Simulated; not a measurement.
A series of runs on Ga2O3 (C2/m).

The structure is monoclinic, space group C2/m (No. 12). The conventional cell has a = 12.214 Å, b = 3.037 Å, c = 5.798 Å, α = 90.00°, β = 103.83°, γ = 90.00°. Nearest to Ga lie 4 O at 1.83 to 1.86 Å. Nearest to Ga lie 6 O at 1.94 to 2.07 Å. O has 3 Ga at 1.83 to 1.94 Å nearest. Nearest to O lie 4 Ga at 1.86 to 2.07 Å. Nearest to O lie 3 Ga at 1.83 to 1.94 Å. Farther neighbours and most contacts between anions are not listed.

```yaml
crystal:
  lattice:
    - [6.10700, -1.51855, 0.00000]
    - [6.10700, 1.51855, 0.00000]
    - [-1.38599, 0.00000, 5.63001]
  atoms:
    - { symbol: Ga, position: [0.09050, 0.09050, 0.79460] }
    - { symbol: Ga, position: [0.90950, 0.90950, 0.20540] }
    - { symbol: Ga, position: [0.65866, 0.65866, 0.31402] }
    - { symbol: Ga, position: [0.34134, 0.34134, 0.68598] }
    - { symbol: O, position: [0.16450, 0.16450, 0.10980] }
    - { symbol: O, position: [0.83550, 0.83550, 0.89020] }
    - { symbol: O, position: [0.17330, 0.17330, 0.56320] }
    - { symbol: O, position: [0.82670, 0.82670, 0.43680] }
    - { symbol: O, position: [0.49590, 0.49590, 0.25660] }
    - { symbol: O, position: [0.50410, 0.50410, 0.74340] }
```

The cell and positions come from the Crystallography Open Database and are kept as given unless a step says otherwise.

Gaps on one mesh (4×4×2 mesh, 435 empty bands, screening to 150 eV, PAW set soft_1 files) as the start is changed. Program: an electronic-structure code.

| run | U (eV) | start gap (eV) | G0W0 gap (eV) |
| --- | --- | --- | --- |
| PBE | 0 | 2.443 | 4.211 |
| PBE+U(Ga-d,1) | 1 | 2.446 | 4.216 |
| PBE+U(Ga-d,10) | 10 | 2.462 | 4.255 |

Question: Fit the last column against U by a straight line and predict the withheld run, PBE+U(Ga-d,4) (U = 4). How good is the prediction?

Least squares: the means are x = 3.667 and y = 4.227 eV; Σ(x − x̄)(y − ȳ) = 0.2661 and Σ(x − x̄)² = 60.67, so the slope is 0.004386.

G0W0: 4.211 +0.00439 x eV, with an r.m.s. residual of 0.000 eV. It predicts 4.228 eV; the run gave 4.229 eV, a miss of +0.001 eV, 2 % of the range of the series. The prediction is good.

The slopes are 0.002 (start) and 0.004 (G0W0) eV per unit.

Limits: not at the basis limit; no spin-orbit coupling; coarse k mesh.

Wall times in the study that this comes from, which may hold more runs than are used here (G0W0, Ga2O3, 10 atoms, k-mesh 4×4×2, cutoff 420 eV, 435 empty bands, screening cutoff 150 eV, contour deformation), all on 1 × NVIDIA H100 80GB HBM3 (shared by up to 6 runs) with 2 threads of AMD EPYC 7R13 (Zen 3), shared host:

| level | runs | wall time |
| --- | --- | --- |
| PBE | 1 | 24 s |
| PBE+U | 3 | 19 to 21 s each |

[Paths, hosts, dates, memory and timing lines, banners, echoed tables and standing remarks are left out of the program output.]

[Logs are printed without paths, hosts, clocks, repeated set-up lines and the standing remarks that a program may print on its own settings, such as how far it seeks lower states.]

[Runs of the session that timed out or met a known fault of the program may be left out.]

[Cells called generated may have been cut or substituted from an entry of the Crystallography Open Database or the Materials Project.]

[Hosts, paths, dates, database ids (printed as entryN), source tags and the programs' standing remarks are cut or masked in the printed files.]
